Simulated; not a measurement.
# Tb: valence-band photoemission, part 2 of 2

Wanted: projected DOS of Tb, weighted into photoemission and X-ray emission spectra, at several levels of theory.

DFT, PBEsol, plane-wave PAW, default files, scalar-relativistic (the session's first sound run).

So far. Step 3 (With spin–orbit coupling): Of the bands kept, 3 cross the Fermi level on this path (spinor bands, one electron each). Step 4 (Antiparallel moments): Of the bands kept, 4 cross the Fermi level on this path, both spins counted.

In doubt: too few empty bands were carried (step 5), so the values of those runs are not to be relied on; a part-filled 4f shell, where there is one, can sit in one of many states, so energies may not be the lowest and differences between runs may mislead; derivatives with an open 4f shell can jump between states, which bears on forces and vibrations.

**5. With a Hubbard U**

This step: DFT, PBEsol+U, plane-wave PAW, default files, scalar-relativistic.

Semilocal functionals spread d and f electrons too much; a Hubbard U localises them.

input.yaml reads:

```yaml
crystal:
  lattice:
    - [3.601, 0.0, 0.0]
    - [-1.8005, 3.118557479, 0.0]
    - [0.0, 0.0, 5.6936]
  atoms:
    - { symbol: Tb, position: [0.6666666667, 0.3333333333, 0.75], spin: 6.0 }
    - { symbol: Tb, position: [0.3333333333, 0.6666666667, 0.25], spin: 6.0 }
magnetization:
  spin_polarized: true
kpoints:
  mp_grid: { grid: [12, 12, 8] }
  band_path:
    path:
      - [[0.0, 0.0, 0.0], [0.5, 0.0, 0.0], [0.333333, 0.333333, 0.0], [0.0, 0.0, 0.0], [0.0, 0.0, 0.5], [0.5, 0.0, 0.5], [0.333333, 0.333333, 0.5], [0.0, 0.0, 0.5]]
      - [[0.5, 0.0, 0.5], [0.5, 0.0, 0.0]]
      - [[0.333333, 0.333333, 0.5], [0.333333, 0.333333, 0.0]]
    npoints: 10
scf:
  occupations: { method: fermi_dirac, width: 0.05 }
  n_extra_bands: 8
hamiltonian:
  xc: pbesol
  pseudopotentials: { kind: paw }
  hubbard: [{ species: Tb, l: f, u_eff: 6 }]
output:
  forces: true
  stress: true
  dos:
    projected: true
    de: 0.05
    e_range: [-30, 12]
    nscf_kmesh: { grid: [24, 24, 12] }
  fatbands: true
```

Run with:

```console
dft run input.yaml --threads 2 --pin off --max-ram 4096MiB --backend cpu --events-out ev --progress --plain --runs-dir out
```

Run time: 2.3 min. Hardware: 2 threads of Arm Neoverse V2, shared host; peak memory 2.7 GiB.

Numbers from this step:

| Property | Result |
| --- | --- |
| free energy | -19673.3912 eV |
| energy at zero smearing | -19673.3832 eV |
| smearing term TS | 0.01611 eV |
| Fermi energy | 12.37 eV |
| magnetization | 13.40 μB |
| absolute magnetization | 13.40 μB |
| site moments | 6.424, 6.424 μB |
| symmetry operations | 8 |
| pressure | -1.745 GPa |
| share of occupied states in no projected shell | 0.0027 of the occupied states in the window |
| DOS at the Fermi level | 1.790 states/eV/cell |

Electronic bands along the path, in eV, zero at the Fermi level; # counts the bands kept:

| point | up #16 | up #17 | up #18 | up #19 | down #3 | down #4 | down #5 | down #6 |
| --- | --- | --- | --- | --- | --- | --- | --- | --- |
| Γ | -2.58 | 0.97 | 1.23 | 1.35 | -4.20 | -1.65 | 1.82 | 1.84 |
| halfway | -1.60 | -0.45 | -0.05 | 0.98 | -3.10 | -0.57 | 0.38 | 0.75 |
| M | -1.89 | -1.44 | -0.23 | 1.02 | -1.29 | -1.00 | -0.61 | 0.74 |
| halfway | -1.43 | -1.37 | -0.48 | 0.79 | -0.82 | -0.59 | -0.52 | 0.49 |
| K | -1.16 | -1.11 | -0.65 | 0.65 | -0.61 | -0.03 | -0.02 | 0.04 |
| halfway | -1.22 | -0.62 | -0.42 | 0.98 | -2.68 | -0.16 | 0.17 | 0.37 |
| Γ | -2.58 | 0.97 | 1.23 | 1.35 | -4.20 | -1.65 | 1.82 | 1.84 |
| halfway | -2.81 | 0.49 | 1.06 | 1.15 | -4.02 | -1.89 | 1.34 | 1.80 |
| A | -3.77 | 0.47 | 0.47 | 1.13 | -2.89 | -2.89 | 1.32 | 1.32 |
| halfway | -2.75 | -0.29 | -0.29 | 0.81 | -1.88 | -1.88 | 0.69 | 0.69 |
| L | -2.31 | -0.57 | -0.57 | 1.38 | -1.49 | -1.49 | 0.50 | 0.50 |
| halfway | -1.86 | -0.34 | -0.34 | 0.48 | -1.04 | -1.04 | 0.68 | 0.68 |
| H | -1.01 | -0.69 | -0.69 | 0.09 | -0.15 | -0.15 | -0.03 | -0.03 |
| halfway | -2.44 | -0.32 | -0.32 | 0.60 | -1.59 | -1.59 | 0.64 | 0.64 |
| A | -3.77 | 0.47 | 0.47 | 1.13 | -2.89 | -2.89 | 1.32 | 1.32 |
| jump to L | -2.31 | -0.57 | -0.57 | 1.38 | -1.49 | -1.49 | 0.50 | 0.50 |
| halfway | -1.86 | -0.78 | -0.77 | 1.34 | -1.62 | -1.04 | 0.21 | 0.27 |
| M | -1.89 | -1.44 | -0.23 | 1.02 | -1.29 | -1.00 | -0.61 | 0.74 |
| jump to H | -1.01 | -0.69 | -0.69 | 0.09 | -0.15 | -0.15 | -0.03 | -0.03 |
| halfway | -1.09 | -1.04 | -0.62 | 0.35 | -0.39 | -0.08 | -0.07 | 0.06 |
| K | -1.16 | -1.11 | -0.65 | 0.65 | -0.61 | -0.03 | -0.02 | 0.04 |

Of the projections kept (Tb s, Tb d, Tb f, not projected), the largest for each band there; the rest of the weight can lie on other orbitals:

```
point     up #16              up #17     up #18              up #19    down #3    down #4             down #5    down #6
    Γ  Tb d 0.85  not projected 1.00  Tb d 1.00           Tb d 1.00  Tb f 1.00  Tb d 0.83  not projected 0.61  Tb f 0.94
    M  Tb d 0.97           Tb d 0.98  Tb d 0.61           Tb d 0.97  Tb d 0.76  Tb d 0.93           Tb d 0.97  Tb d 0.62
    K  Tb d 0.88           Tb d 0.88  Tb d 0.95           Tb d 0.98  Tb d 0.97  Tb d 0.87           Tb d 0.87  Tb d 0.94
    Γ  Tb d 0.85  not projected 1.00  Tb d 1.00           Tb d 1.00  Tb f 1.00  Tb d 0.83  not projected 0.61  Tb f 0.94
    A  Tb s 0.74           Tb d 0.70  Tb d 0.70           Tb d 1.00  Tb s 0.74  Tb s 0.74           Tb d 0.57  Tb d 0.57
    L  Tb d 0.87           Tb d 0.97  Tb d 0.97  not projected 0.52  Tb d 0.88  Tb d 0.88           Tb d 0.94  Tb d 0.94
```

Side by side:

```
                               quantity  this run  base run  difference
DOS at the Fermi level (states/eV/cell)    1.7903    14.300       -12.5
```

Of the bands kept, 4 cross the Fermi level on this path, both spins counted.

**6. With RPBE**

This step: DFT, RPBE, plane-wave PAW, default files, scalar-relativistic.

The run is repeated with RPBE on the same cell, to see how much the levels hang on the functional.

Changes to input.yaml since step 5:

```diff
@@ -22,5 +22,4 @@
 hamiltonian:
-  xc: pbesol
+  xc: rpbe
   pseudopotentials: { kind: paw }
-  hubbard: [{ species: Tb, l: f, u_eff: 6 }]
 output:
```

Wall time 81 s (2 threads); peak memory 0.83 GiB.

Numbers from this step:

```
free energy                                    : -19909.6196 eV
energy at zero smearing                        : -19909.5705 eV
smearing term TS                               : 0.09822 eV
Fermi energy                                   : 12.48 eV
magnetization                                  : 11.98 μB
absolute magnetization                         : 11.99 μB
site moments                                   : 5.914, 5.914 μB
symmetry operations                            : 24
pressure                                       : 2.239 GPa
share of occupied states in no projected shell : 0.0021 of the occupied states in the window
DOS at the Fermi level                         : 13.22 states/eV/cell
```

The electronic bands at the labelled points (eV, zero at the Fermi level; # counts the bands kept):

| point | up #16 | up #17 | up #18 | up #19 | down #3 | down #4 | down #5 | down #6 |
| --- | --- | --- | --- | --- | --- | --- | --- | --- |
| Γ | -2.12 | 1.28 | 1.78 | 1.78 | -0.19 | -0.18 | -0.10 | -0.06 |
| halfway | -1.08 | -0.06 | 0.39 | 1.55 | -0.20 | -0.18 | -0.11 | 0.01 |
| M | -1.41 | -1.03 | 0.15 | 1.42 | -0.62 | -0.08 | 0.00 | 0.04 |
| halfway | -0.98 | -0.95 | -0.11 | 1.17 | -0.54 | -0.07 | 0.02 | 0.02 |
| K | -0.68 | -0.68 | -0.33 | 1.09 | -0.07 | -0.02 | -0.02 | 0.07 |
| halfway | -0.72 | -0.26 | 0.03 | 1.47 | -0.24 | -0.18 | -0.15 | 0.10 |
| Γ | -2.12 | 1.28 | 1.78 | 1.78 | -0.19 | -0.18 | -0.10 | -0.06 |
| halfway | -2.37 | 0.88 | 1.61 | 1.61 | -0.23 | -0.21 | -0.14 | -0.04 |
| A | -3.38 | 0.98 | 0.98 | 1.68 | -0.27 | -0.27 | -0.08 | -0.08 |
| halfway | -2.37 | 0.25 | 0.25 | 1.31 | -0.29 | -0.29 | -0.03 | -0.03 |
| L | -1.91 | -0.02 | -0.02 | 1.76 | -0.13 | -0.13 | 0.05 | 0.05 |
| halfway | -1.45 | 0.20 | 0.20 | 0.84 | -0.10 | -0.10 | 0.05 | 0.05 |
| H | -0.56 | -0.36 | -0.36 | 0.57 | -0.21 | -0.21 | -0.06 | -0.06 |
| halfway | -2.08 | 0.19 | 0.19 | 1.09 | -0.28 | -0.28 | -0.01 | -0.01 |
| A | -3.38 | 0.98 | 0.98 | 1.68 | -0.27 | -0.27 | -0.08 | -0.08 |
| jump to L | -1.91 | -0.02 | -0.02 | 1.76 | -0.13 | -0.13 | 0.05 | 0.05 |
| halfway | -1.43 | -0.33 | -0.28 | 1.82 | -0.13 | -0.06 | -0.01 | 0.08 |
| M | -1.41 | -1.03 | 0.15 | 1.42 | -0.62 | -0.08 | 0.00 | 0.04 |
| jump to H | -0.56 | -0.36 | -0.36 | 0.57 | -0.21 | -0.21 | -0.06 | -0.06 |
| halfway | -0.63 | -0.63 | -0.30 | 0.81 | -0.20 | -0.04 | -0.04 | -0.01 |
| K | -0.68 | -0.68 | -0.33 | 1.09 | -0.07 | -0.02 | -0.02 | 0.07 |

Of the projections kept (Tb s, Tb d, Tb f, not projected), the largest for each band there; the rest of the weight can lie on other orbitals:

| point | up #16 | up #17 | up #18 | up #19 | down #3 | down #4 | down #5 | down #6 |
| --- | --- | --- | --- | --- | --- | --- | --- | --- |
| Γ | Tb d 0.84 | not projected 1.00 | Tb d 1.00 | Tb d 1.00 | Tb f 0.99 | Tb f 1.00 | Tb f 0.98 | Tb f 0.98 |
| M | Tb d 0.96 | Tb d 0.98 | Tb d 0.62 | Tb d 1.00 | Tb d 0.89 | Tb f 1.00 | Tb f 0.92 | Tb f 1.00 |
| K | Tb d 0.87 | Tb d 0.87 | Tb d 0.95 | Tb d 0.98 | Tb d 0.85 | Tb f 0.98 | Tb f 0.98 | Tb d 0.92 |
| Γ | Tb d 0.84 | not projected 1.00 | Tb d 1.00 | Tb d 1.00 | Tb f 0.99 | Tb f 1.00 | Tb f 0.98 | Tb f 0.98 |
| A | Tb s 0.72 | Tb d 0.71 | Tb d 0.71 | Tb d 1.00 | Tb f 0.96 | Tb f 0.96 | Tb f 0.98 | Tb f 0.98 |
| L | Tb d 0.87 | Tb d 0.96 | Tb d 0.96 | not projected 0.52 | Tb f 0.84 | Tb f 0.84 | Tb f 0.99 | Tb f 0.99 |

The DOS has structure finer than the step of the table below, so its rows give means over 1 eV, whole bins alone (the curve runs from -24.6 to 0.175 eV). Peaks (eV: height): total -22.5: 15.7, -4.2: 55.7, -3.7: 16.4, -3.5: 18.1; Tb 4f -4.2: 55.3, -3.7: 16.0, -3.5: 17.7, 0.0: 9.50; Tb 5d -0.9: 2.33, -0.3: 2.80; Tb 6s -22.9: 0.0698, -21.1: 0.0815, -2.0: 0.459, -0.2: 0.165; Tb 6p* -4.2: 0.226, -3.7: 0.0545, -3.5: 0.0568, 0.0: 0.115.

* holds the states left over by the projection beside any projected weight of its own. The DOS by E, zero at the Fermi level; means over each step; values in states/eV/cell:

| E (eV) | total | Tb 4f | Tb 5d | Tb 6s | Tb 6p* | Tb 5p |
| --- | --- | --- | --- | --- | --- | --- |
| -24 | 0 | 0 | 0 | 0 | 0 | 0 |
| -23 | 5.20 | 0.00177 | 0.0736 | 0.0223 | 0 | 5.10 |
| -22 | 0.800 | 1.7e-4 | 0.00242 | 3.0e-4 | 0 | 0.796 |
| -21 | 5.83 | 0.00227 | 0.0931 | 0.0292 | 0 | 5.71 |
| -20 | 0.166 | 0 | 3.7e-4 | 4.8e-5 | 0 | 0.165 |
| -19 | 0 | 0 | 0 | 0 | 0 | 0 |
| -18 | 0 | 0 | 0 | 0 | 0 | 0 |
| -17 | 0 | 0 | 0 | 0 | 0 | 0 |
| -16 | 0 | 0 | 0 | 0 | 0 | 0 |
| -15 | 0 | 0 | 0 | 0 | 0 | 0 |
| -14 | 0 | 0 | 0 | 0 | 0 | 0 |
| -13 | 0 | 0 | 0 | 0 | 0 | 0 |
| -12 | 0 | 0 | 0 | 0 | 0 | 0 |
| -11 | 0 | 0 | 0 | 0 | 0 | 0 |
| -10 | 0 | 0 | 0 | 0 | 0 | 0 |
| -9 | 0 | 0 | 0 | 0 | 0 | 0 |
| -8 | 0 | 0 | 0 | 0 | 0 | 0 |
| -7 | 0 | 0 | 0 | 0 | 0 | 0 |
| -6 | 0 | 0 | 0 | 0 | 0 | 0 |
| -5 | 0.0236 | 2.2e-4 | 2.7e-4 | 0.0229 | 2.1e-4 | 0 |
| -4 | 13.5 | 13.3 | 0.0231 | 0.191 | 0.0506 | 0 |
| -3 | 1.13 | 0.680 | 0.125 | 0.314 | 0.0159 | 0 |
| -2 | 1.24 | 0.00589 | 0.783 | 0.422 | 0.0321 | 0 |
| -1 | 2.23 | 0.0889 | 1.85 | 0.242 | 0.0470 | 0 |

The two runs compared:

```
                               quantity  this run  base run  difference
DOS at the Fermi level (states/eV/cell)    13.225    14.300       -1.08
```

**7. With LDA**

This step: DFT, LDA, plane-wave PAW, default files, scalar-relativistic.

The run is repeated with LDA on the same cell, to see how much the levels hang on the functional.

Changes to input.yaml since step 6:

```diff
@@ -22,3 +22,3 @@
 hamiltonian:
-  xc: rpbe
+  xc: lda
   pseudopotentials: { kind: paw }
```

Elapsed: 73 s, on 2 threads; peak memory 0.83 GiB.

This step gave:

```yaml
free_energy: -19467.2397 eV
energy_at_zero_smearing: -19467.1631 eV
smearing_term_ts: 0.1532 eV
fermi_energy: 12.06 eV
magnetization: 11.92 μB
absolute_magnetization: 11.92 μB
site_moments: 5.898, 5.898 μB
pressure: -4.935 GPa
share_of_occupied_states_in_no_projected_shell: 0.0019 of the occupied states in the window
dos_at_the_fermi_level: 16.22 states/eV/cell
```

Electronic bands along the path, in eV, zero at the Fermi level; # counts the bands kept:

```csv
point,up #15,up #16,up #17,up #18,down #3,down #4,down #5,down #6
Γ,-3.82,-2.16,1.44,1.70,-0.11,-0.08,-0.03,0.06
halfway,-3.58,-1.11,0.00,0.36,-0.13,-0.13,-0.08,0.03
M,-1.84,-1.45,-1.00,0.24,-0.63,-0.05,0.08,0.09
halfway,-1.39,-0.97,-0.95,-0.04,-0.54,-0.04,0.06,0.09
K,-0.93,-0.64,-0.64,-0.31,-0.11,0.01,0.01,0.12
halfway,-3.16,-0.72,-0.20,-0.01,-0.19,-0.19,-0.09,0.05
Γ,-3.82,-2.16,1.44,1.70,-0.11,-0.08,-0.03,0.06
halfway,-3.84,-2.40,0.96,1.53,-0.14,-0.12,-0.05,0.05
A,-3.37,-3.37,0.94,0.94,-0.17,-0.17,0.01,0.01
halfway,-2.34,-2.34,0.23,0.23,-0.22,-0.22,0.01,0.01
L,-1.91,-1.91,-0.03,-0.03,-0.13,-0.13,0.07,0.07
halfway,-1.45,-1.45,0.19,0.19,-0.12,-0.12,0.04,0.04
H,-0.58,-0.58,-0.33,-0.33,-0.24,-0.24,0.02,0.02
halfway,-2.04,-2.04,0.18,0.18,-0.23,-0.23,0.00,0.00
A,-3.37,-3.37,0.94,0.94,-0.17,-0.17,0.01,0.01
jump to L,-1.91,-1.91,-0.03,-0.03,-0.13,-0.13,0.07,0.07
halfway,-2.10,-1.45,-0.29,-0.26,-0.11,-0.09,-0.07,0.08
M,-1.84,-1.45,-1.00,0.24,-0.63,-0.05,0.08,0.09
jump to H,-0.58,-0.58,-0.33,-0.33,-0.24,-0.24,0.02,0.02
halfway,-0.70,-0.61,-0.61,-0.27,-0.31,-0.02,0.03,0.03
K,-0.93,-0.64,-0.64,-0.31,-0.11,0.01,0.01,0.12
```

Of the projections kept (Tb s, Tb d, Tb f, not projected), the largest for each band there; the rest of the weight can lie on other orbitals:

```
point     up #15     up #16              up #17     up #18    down #3    down #4    down #5    down #6
    Γ  Tb f 1.00  Tb d 0.84  not projected 1.00  Tb d 1.00  Tb f 0.99  Tb f 1.00  Tb f 0.99  Tb f 0.98
    M  Tb d 0.77  Tb d 0.96           Tb d 0.98  Tb d 0.62  Tb d 0.86  Tb f 0.97  Tb f 0.91  Tb f 0.97
    K  Tb d 0.99  Tb d 0.87           Tb d 0.87  Tb d 0.95  Tb d 0.77  Tb f 0.96  Tb f 0.96  Tb f 0.53
    Γ  Tb f 1.00  Tb d 0.84  not projected 1.00  Tb d 1.00  Tb f 0.99  Tb f 1.00  Tb f 0.99  Tb f 0.98
    A  Tb s 0.74  Tb s 0.74           Tb d 0.70  Tb d 0.70  Tb f 0.96  Tb f 0.96  Tb f 0.98  Tb f 0.98
    L  Tb d 0.87  Tb d 0.87           Tb d 0.97  Tb d 0.97  Tb f 0.81  Tb f 0.81  Tb f 0.96  Tb f 0.96
```

Simulated valence spectra by photon energy, shown to 13 eV, since a deeper line would dwarf them at some energies; the 100 % can be that line's tail at the edge; this run's widths, added to any smearing of the DOS itself: Gaussian 0.35 eV, Lorentzian 0.1 eV plus 0.08 an eV of depth. Intensity against binding energy, zero at the Fermi level; values in % of the maximum within 13 eV:

| binding energy (eV) | 21.2 eV | 150 eV | 1486.7 eV | 5414.7 eV |
| --- | --- | --- | --- | --- |
| -1.0 | 1.70 | 0.494 | 0.580 | 1.26 |
| -0.5 | 4.62 | 1.37 | 1.54 | 2.61 |
| 0.0 | 68.8 | 23.8 | 25.8 | 34.2 |
| 0.5 | 82.6 | 6.79 | 9.62 | 22.2 |
| 1.0 | 71.0 | 1.72 | 4.31 | 16.6 |
| 1.5 | 52.5 | 1.39 | 3.38 | 14.0 |
| 2.0 | 31.6 | 1.77 | 3.04 | 10.9 |
| 2.5 | 14.6 | 2.94 | 3.57 | 8.50 |
| 3.0 | 9.75 | 6.55 | 6.90 | 10.4 |
| 3.5 | 18.9 | 27.0 | 27.2 | 29.5 |
| 4.0 | 59.6 | 97.9 | 98.0 | 98.1 |
| 4.5 | 20.4 | 33.3 | 33.3 | 34.2 |
| 5.0 | 4.80 | 7.38 | 7.46 | 8.43 |
| 5.5 | 2.13 | 3.10 | 3.17 | 4.12 |
| 6.0 | 1.24 | 1.70 | 1.79 | 2.77 |
| 6.5 | 0.821 | 1.08 | 1.17 | 2.20 |
| 7.0 | 0.590 | 0.747 | 0.836 | 1.93 |
| 7.5 | 0.448 | 0.549 | 0.643 | 1.81 |
| 8.0 | 0.353 | 0.420 | 0.521 | 1.77 |
| 8.5 | 0.286 | 0.333 | 0.440 | 1.78 |
| 9.0 | 0.237 | 0.271 | 0.386 | 1.83 |
| 9.5 | 0.200 | 0.225 | 0.349 | 1.91 |
| 10.0 | 0.171 | 0.191 | 0.325 | 2.02 |
| 10.5 | 0.148 | 0.164 | 0.310 | 2.16 |
| 11.0 | 0.130 | 0.143 | 0.303 | 2.33 |
| 11.5 | - | 0.126 | 0.302 | 2.53 |
| 12.0 | - | 0.113 | 0.307 | 2.77 |
| 12.5 | - | 0.102 | 0.318 | 3.06 |

Spectra as before, but with a recipe of its own (widths, and in some runs the light), which changes peak heights and what is resolved: Gaussian 0.35 eV, Lorentzian 0.1 eV plus 0.08 times the binding energy, linear light, analyser at 10°, Fermi edge at 20 K; some photon energies differ too.

The two runs compared:

| quantity | this run | base run | difference |
| --- | --- | --- | --- |
| DOS at the Fermi level (states/eV/cell) | 16.220 | 14.300 | 1.92 |

**8. Other settings**

This step: DFT, PBEsol, plane-wave PAW, default files, scalar-relativistic; changed: kpoints.mp_grid.grid = [6, 6, 4], hamiltonian.dispersion = "d3bj", basis.ecutrho_ratio = 9.

Other settings are tried.

input.yaml, the sections that differ from step 7:

```yaml
kpoints:
  mp_grid: { grid: [6, 6, 4] }
hamiltonian:
  xc: pbesol
  pseudopotentials: { kind: paw }
  dispersion: d3bj
output:
  forces: true
  stress: true
  dos:
    projected: true
    de: 0.05
    e_range: [-30, 12]
    nscf_kmesh: { grid: [24, 24, 12] }
basis:
  ecutrho_ratio: 9
# crystal, magnetization, scf: as in step 7
```

Elapsed: 31 s, on 2 threads; peak memory 0.85 GiB.

Residual by cycle:

cycle, log10 residual and a bar from the least value:
```
        1       -0.2 ##############################
        2       -0.5 #############################
        4       -2.0 #######################
        5       -2.9 ####################
        6       -2.1 #######################
        7       -3.3 ##################
        9       -3.9 ################
       10       -3.3 ##################
       11       -5.9 ########
       12       -5.9 ########
       14       -7.9 
       15       -8.0
```

The run finished with changed settings (kpoints.mp_grid.grid = [6, 6, 4], hamiltonian.dispersion = "d3bj" and basis.ecutrho_ratio = 9); it serves as a test.

Side by side:

| quantity | this run | sound run | difference |
| --- | --- | --- | --- |
| smearing term TS (eV) | 0.11593 | 0.11922 | -0.00329 |
| Fermi energy (eV) | 12.249 | 12.221 | 0.0274 |
| gap by band count (eV) | -1.7264 | -1.7377 | 0.0113 |
| magnetization (μB) | 11.766 | 11.991 | -0.225 |
| absolute magnetization (μB) | 11.769 | 11.991 | -0.222 |
| pressure (GPa) | -4.7760 | -2.6454 | -2.13 |
| share of occupied states in no projected shell (of the occupied states in the window) | 0.002 | 0.0021 | -1.0e-4 |
| DOS at the Fermi level (states/eV/cell) | 13.645 | 14.300 | -0.655 |

The two runs differ clearly in the pressure: -4.78 GPa against -2.65 GPa.

**9. Other settings**

This step: DFT, PBEsol, plane-wave PAW, default files, scalar-relativistic; changed: hamiltonian.pseudopotentials = {"kind": "nc", "accuracy": "standard"}, basis.xc_grid = 2.

Changes to input.yaml since step 8:

```diff
@@ -11,3 +11,3 @@
 kpoints:
-  mp_grid: { grid: [6, 6, 4] }
+  mp_grid: { grid: [12, 12, 8] }
 scf:
@@ -17,4 +17,3 @@
   xc: pbesol
-  pseudopotentials: { kind: paw }
-  dispersion: d3bj
+  pseudopotentials: { kind: nc, accuracy: standard }
 output:
@@ -28,2 +27,2 @@
 basis:
-  ecutrho_ratio: 9
+  xc_grid: 2
```

It took 0.03 s on 2 threads; peak memory 0.064 GiB.

The input was rejected at the start.

The program's message: “Error: no pseudopotential record for Tb at <dir> Nothing was run.”

**10. Results**

```
least gap on the mesh and the path                                : under 0.05 eV or none
strongest listed peak within 13 eV of the zero, at 1486.7 eV      : 4.2 eV binding, mostly Tb 4f
strongest listed peak within 13 eV of the zero, at 21.2 eV        : 0.2 eV binding, mostly Tb 5d
Tb 4f centre of the filled part                                   : -3.52 eV (8.2 states an atom)
PBEsol (76 s on 2 threads)                                        : no clear gap, highest Al Kα peak within 13 eV at 4.2 eV (Tb 4f)
spin–orbit (6.2 min on 2 threads)                                 : no clear gap, highest Al Kα peak within 13 eV at 4.2 eV (Tb 4f)
antiparallel start, ending at a net 0.0 μB (2.1 min on 2 threads) : no clear gap, highest Al Kα peak within 13 eV at 4.2 eV (Tb 4f)
+U (2.3 min on 2 threads)                                         : no clear gap, highest Al Kα peak within 13 eV at 8.7 eV (Tb 4f)
RPBE (81 s on 2 threads)                                          : no clear gap, highest Al Kα peak within 13 eV at 4.2 eV (Tb 4f)
LDA (73 s on 2 threads)                                           : no clear gap, highest Al Kα peak within 13 eV at 4.0 eV (Tb 4f)
```

In words: Tb is without a gap at the base level, and its valence spectrum changes with photon energy as the shells' cross sections do. At 21.2 eV the valence spectrum has its highest listed peaks within 10.8 eV at 0.2 eV (Tb 5d) and 4.2 eV (Tb 4f). At 1486.7 eV the valence spectrum has its highest listed peaks within 13 eV at 0.1 eV (Tb 4f) and 4.2 eV (Tb 4f). The shell named is the one with most of the intensity, cross sections included, not always the one with most states there. At 21.2 eV the area is led by Tb 5d (70 %), at 8047.8 eV by Tb 5p (91 %), a shell that the model's window at 21.2 eV leaves out. Kohn–Sham levels aren't quasiparticle energies, so peak positions are approximate. Each run has its own recipe for the spectra (widths, photon energies, in some runs the light), so peak heights and places can differ between runs for that reason too. The state is magnetic, reached from one typed start. Band theory can't give the multiplets or the screened and unscreened peaks that open f shells show in photoemission, so the f part is a rough guide.

[Logs are printed without paths, hosts, clocks, repeated set-up lines and the standing remarks that a program may print on its own settings, such as how far it seeks lower states.]

[Hosts, paths, dates, database ids (printed as entryN), source tags and the programs' standing remarks are cut or masked in the printed files.]

[Maps of the electrostatic potential energy from the program leave out the sawtooth potential of an applied field or a dipole correction, so their vacuum need not be flat; work functions include it.]

[Peak lists hold at most the 14 tallest peaks of each spectrum; further lines can be left out.]
